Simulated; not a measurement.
**Magnetic state of EuCo2Si2 from several starts**

Aim: find out whether EuCo2Si2 carries moments, and which collinear order costs least.

Calculated with an electronic-structure code; PBEsol with U = 6 eV on Eu f; plane-wave spin-polarised DFT, collinear, default PAW files, self-consistent single point.

This is a report of a sequence of runs, with most program output left out.

## (1) The starting structure

Symmetry: I4/mmm, No. 139, tetragonal system. The conventional cell has a = 3.895 Å, b = 3.895 Å, c = 10.134 Å, α = 90.00°, β = 90.00°, γ = 90.00°. Nearest to Eu lie 10 Si at 3.09 to 3.67 Å and 8 Co at 3.20 Å. Nearest to Co lie 4 Si at 2.26 Å and 4 Co at 2.75 Å and 4 Eu at 3.20 Å. Nearest to Si lie 4 Co at 2.26 Å and 5 Si at 2.79 to 3.58 Å and 5 Eu at 3.09 to 3.67 Å. Farther neighbours are not listed.

Coordinates:

```cif
data_structure
_symmetry_space_group_name_H-M 'P 1'
_symmetry_Int_Tables_number 1
_cell_length_a 5.7670
_cell_length_b 5.7670
_cell_length_c 5.7670
_cell_angle_alpha 140.530
_cell_angle_beta 140.530
_cell_angle_gamma 57.050
_cell_volume 76.86
loop_
_atom_site_label
_atom_site_type_symbol
_atom_site_fract_x
_atom_site_fract_y
_atom_site_fract_z
_atom_site_occupancy
Eu1 Eu 0.00000 0.00000 0.00000 1
Co2 Co 0.75000 0.25000 0.50000 1
Co3 Co 0.25000 0.75000 0.50000 1
Si4 Si 0.36254 0.36254 0.00000 1
Si5 Si 0.63746 0.63746 0.00000 1
```

## (2) Run 1 (ferro +++)

The first start has every moment pointing the same way.

input.yaml

```yaml
crystal:
  lattice:
    - [-1.94733528, 1.94733528, 5.06690221]
    - [1.94733528, -1.94733528, 5.06690221]
    - [1.94733528, 1.94733528, -5.06690221]
  atoms:
    - { symbol: Eu, position: [0.0, 0.0, 0.0], spin: 7.0 }
    - { symbol: Co, position: [0.75, 0.25, 0.5], spin: 2.0 }
    - { symbol: Co, position: [0.25, 0.75, 0.5], spin: 2.0 }
    - { symbol: Si, position: [0.36253935, 0.36253935, 0.0] }
    - { symbol: Si, position: [0.63746065, 0.63746065, 0.0] }
magnetization:
  spin_polarized: true
kpoints:
  mp_grid: { grid: [12, 12, 12] }
hamiltonian:
  xc: pbesol
  hubbard:
    sites: [{ species: Eu, l: f, u_eff: 6.0 }]
    projectors: ortho-atomic
scf:
  occupations: { method: fermi_dirac, width: 0.15 }
checkpoint:
  write: ground.run
  compress: false
  write_wavefunctions: false
  write_every: 100000
```

The run is started by

```
$ dft run input.yaml --threads 4 --pin off --max-ram 8192MiB --backend cpu --events-out ev --progress --plain --runs-dir out
```

Run time: 63 s. Hardware: 4 threads of Arm Neoverse V2, shared host; peak memory 1.1 GiB; 3.9 min of CPU time.

Site moment by atom:

| atom | site moment (μB) |
| --- | --- |
| Eu1 | 6.83 |
| Co2 | -0.01 |
| Co3 | -0.01 |
| Si4 | 0.00 |
| Si5 | 0.00 |

The run ends ferromagnetic, with moments up to 6.83 μB; some typed moments fell under 0.15 μB.

## (3) Order 2, typed as ferri ++−

Opposed moments come next; the k mesh has the same density, so that energies compare.

input.yaml, as its differences from that of step 2:

```diff
@@ -8,3 +8,3 @@
     - { symbol: Co, position: [0.75, 0.25, 0.5], spin: 2.0 }
-    - { symbol: Co, position: [0.25, 0.75, 0.5], spin: 2.0 }
+    - { symbol: Co, position: [0.25, 0.75, 0.5], spin: -2.0 }
     - { symbol: Si, position: [0.36253935, 0.36253935, 0.0] }
```

Elapsed: 1.8 min, on 4 threads; peak memory 1.2 GiB; 6.9 min of CPU time.

Site moment by atom:

| atom | site moment (μB) |
| --- | --- |
| Eu1 | 6.83 |
| Co2 | -0.01 |
| Co3 | -0.01 |
| Si4 | 0.00 |
| Si5 | 0.00 |

The run ends ferromagnetic, with moments up to 6.83 μB; some typed moments fell under 0.15 μB.

## (4) Run 3 (antiferro q=(0,0,1/2) +−+−−+)

Wavevectors q are in fractions of the reciprocal vectors of the first cell as typed.

The cell is doubled to 10 atoms to hold this order.

input.yaml, the sections that differ from step 3:

```yaml
crystal:
  lattice:
    - [-1.94733528, 1.94733528, 5.06690221]
    - [1.94733528, -1.94733528, 5.06690221]
    - [3.89467056, 3.89467056, -10.13380442]
  atoms:
    - { symbol: Eu, position: [0.0, 0.0, 0.0], spin: 7.0 }
    - { symbol: Eu, position: [0.0, 0.0, 0.5], spin: -7.0 }
    - { symbol: Co, position: [0.75, 0.25, 0.25], spin: 2.0 }
    - { symbol: Co, position: [0.75, 0.25, 0.75], spin: -2.0 }
    - { symbol: Co, position: [0.25, 0.75, 0.25], spin: -2.0 }
    - { symbol: Co, position: [0.25, 0.75, 0.75], spin: 2.0 }
    - { symbol: Si, position: [0.36253935, 0.36253935, 0.0] }
    - { symbol: Si, position: [0.36253935, 0.36253935, 0.5] }
    - { symbol: Si, position: [0.63746065, 0.63746065, 0.0] }
    - { symbol: Si, position: [0.63746065, 0.63746065, 0.5] }
kpoints:
  mp_grid: { grid: [12, 12, 6] }
# magnetization, hamiltonian, scf, checkpoint: as in step 3
```

Run time: 4.9 min. Hardware: 4 threads; peak memory 4.8 GiB.

Residual by cycle:

cycle, log10 residual and a bar from the least value:
```
        1        1.2 ##############################
        2        0.6 ##########################
        3        0.9 ############################
        4       -0.2 #####################
        5       -0.4 ###################
        6       -1.1 ###############
        7        0.2 #######################
        8       -1.5 ############
        9       -2.0 ########
       10       -1.8 ##########
       11       -3.2
```

The run was cut off at its time limit.

After 11 cycles the residual stands at 6.7e-4.

The program's message: “Error: SIGTERM received: cancelled by the caller after 11 completed SCF iterations”

## (5) Start 4: antiferro q=(0,1/2,0) +−−++−

This order needs a doubled cell of 10 atoms.

input.yaml, the sections that differ from step 4:

```yaml
crystal:
  lattice:
    - [-1.94733528, 1.94733528, 5.06690221]
    - [3.89467056, -3.89467056, 10.13380442]
    - [1.94733528, 1.94733528, -5.06690221]
  atoms:
    - { symbol: Eu, position: [0.0, 0.0, 0.0], spin: 7.0 }
    - { symbol: Eu, position: [0.0, 0.5, 0.0], spin: -7.0 }
    - { symbol: Co, position: [0.75, 0.125, 0.5], spin: -2.0 }
    - { symbol: Co, position: [0.75, 0.625, 0.5], spin: 2.0 }
    - { symbol: Co, position: [0.25, 0.375, 0.5], spin: 2.0 }
    - { symbol: Co, position: [0.25, 0.875, 0.5], spin: -2.0 }
    - { symbol: Si, position: [0.36253935, 0.181269675, 0.0] }
    - { symbol: Si, position: [0.36253935, 0.681269675, 0.0] }
    - { symbol: Si, position: [0.63746065, 0.318730325, 0.0] }
    - { symbol: Si, position: [0.63746065, 0.818730325, 0.0] }
kpoints:
  mp_grid: { grid: [12, 6, 12] }
# magnetization, hamiltonian, scf, checkpoint: as in step 4
```

Run time: 5 min. Hardware: 4 threads; peak memory 4.5 GiB.

Residual by cycle:

cycle, log10 residual and a bar from the least value:
```
        1        1.2 ##############################
        2        0.6 #########################
        3        0.9 ############################
        4       -0.1 ####################
        5       -0.5 #################
        6       -0.9 ##############
        7        0.6 ##########################
        8       -1.7 ########
        9       -1.8 ######
       10       -2.1 #####
       11       -2.6
```

The run was cut off at its time limit.

After 11 cycles the residual stands at 0.0023.

## (6) Order 5, typed as antiferro q=(0,1/2,0) +−+−−+

The cell is doubled to 10 atoms to hold this order.

input.yaml, the sections that differ from step 5:

```yaml
crystal:
  lattice:
    - [-1.94733528, 1.94733528, 5.06690221]
    - [3.89467056, -3.89467056, 10.13380442]
    - [1.94733528, 1.94733528, -5.06690221]
  atoms:
    - { symbol: Eu, position: [0.0, 0.0, 0.0], spin: 7.0 }
    - { symbol: Eu, position: [0.0, 0.5, 0.0], spin: -7.0 }
    - { symbol: Co, position: [0.75, 0.125, 0.5], spin: 2.0 }
    - { symbol: Co, position: [0.75, 0.625, 0.5], spin: -2.0 }
    - { symbol: Co, position: [0.25, 0.375, 0.5], spin: -2.0 }
    - { symbol: Co, position: [0.25, 0.875, 0.5], spin: 2.0 }
    - { symbol: Si, position: [0.36253935, 0.181269675, 0.0] }
    - { symbol: Si, position: [0.36253935, 0.681269675, 0.0] }
    - { symbol: Si, position: [0.63746065, 0.318730325, 0.0] }
    - { symbol: Si, position: [0.63746065, 0.818730325, 0.0] }
# magnetization, kpoints, hamiltonian, scf, checkpoint: as in step 5
```

Elapsed: 5 min, on 4 threads; peak memory 4.5 GiB.

Residual by cycle:

cycle, log10 residual and a bar from the least value:
```
        1        1.2 ##############################
        2        0.6 ##########################
        3        0.9 ############################
        4       -0.1 ####################
        5       -0.5 ##################
        6       -1.2 ############
        7       -0.5 #################
        8       -1.2 ############
        9       -2.5 ##
       10       -2.0 ######
       11       -2.8 
       12       -2.8
```

The run was cut off at its time limit.

After 12 cycles the residual stands at 0.0015.

## (7) The states side by side

Lowest of the starts tried; no proof of the ground state; magnetic atoms are those with over 0.25 μB in the lowest state with moments; «order kept» is no where a typed moment turned over or fell under 0.15 μB. Ranking, by row:

| typed order | final state | order kept | energy over the lowest (meV an atom) | energy (meV a magnetic atom) | largest moment (μB) | net moment (μB a cell) | atoms |
| --- | --- | --- | --- | --- | --- | --- | --- |
| ferri ++- | ferromagnetic | no | 0 | 0 | 6.829 | 7.073 | 5 |
| ferro +++ | ferromagnetic | no | 0 | 0 | 6.829 | 7.073 | 5 |

## (8) Results

* lowest state found: ferromagnetic (typed ferri ++−)
* largest site moment in that state: 6.83 μB
* net moment a cell in that state: 7.07 μB

In words: Of the runs that finished, the ferromagnetic state from the start «ferri ++−» lies lowest, with moments up to 6.83 μB. Not in the ranking, since the run did not finish: «antiferro q=(0,0,1/2) +−+−−+», «antiferro q=(0,1/2,0) +−−++−» and «antiferro q=(0,1/2,0) +−+−−+».

**Limits.** Only free energies at a smearing of 0.15 eV are compared; with states at the Fermi level the differences shift at zero width. Only 1 distinct end states were reached, which is no proof of the ground state: further patterns and wavevectors are not in the ranking. The cell is a computed entry of a database, at its computed volume; whether it is the phase that this substance takes at low temperature was not checked, so the results belong to this structure alone. The 4f shell is half filled, so it carries no orbital moment to first order.

[Logs and program files are shortened in this print: banners, set-up blocks, solver, clock and traceback lines can be left out without a mark of their own.]

[Logs are printed without paths, hosts, clocks, repeated set-up lines and the standing remarks that a program may print on its own settings, such as how far it seeks lower states.]

[Hosts, paths, dates, database ids (printed as entryN), source tags and the programs' standing remarks are cut or masked in the printed files.]

[Where a cell is said to come from a database of computed structures, the database is the Materials Project.]
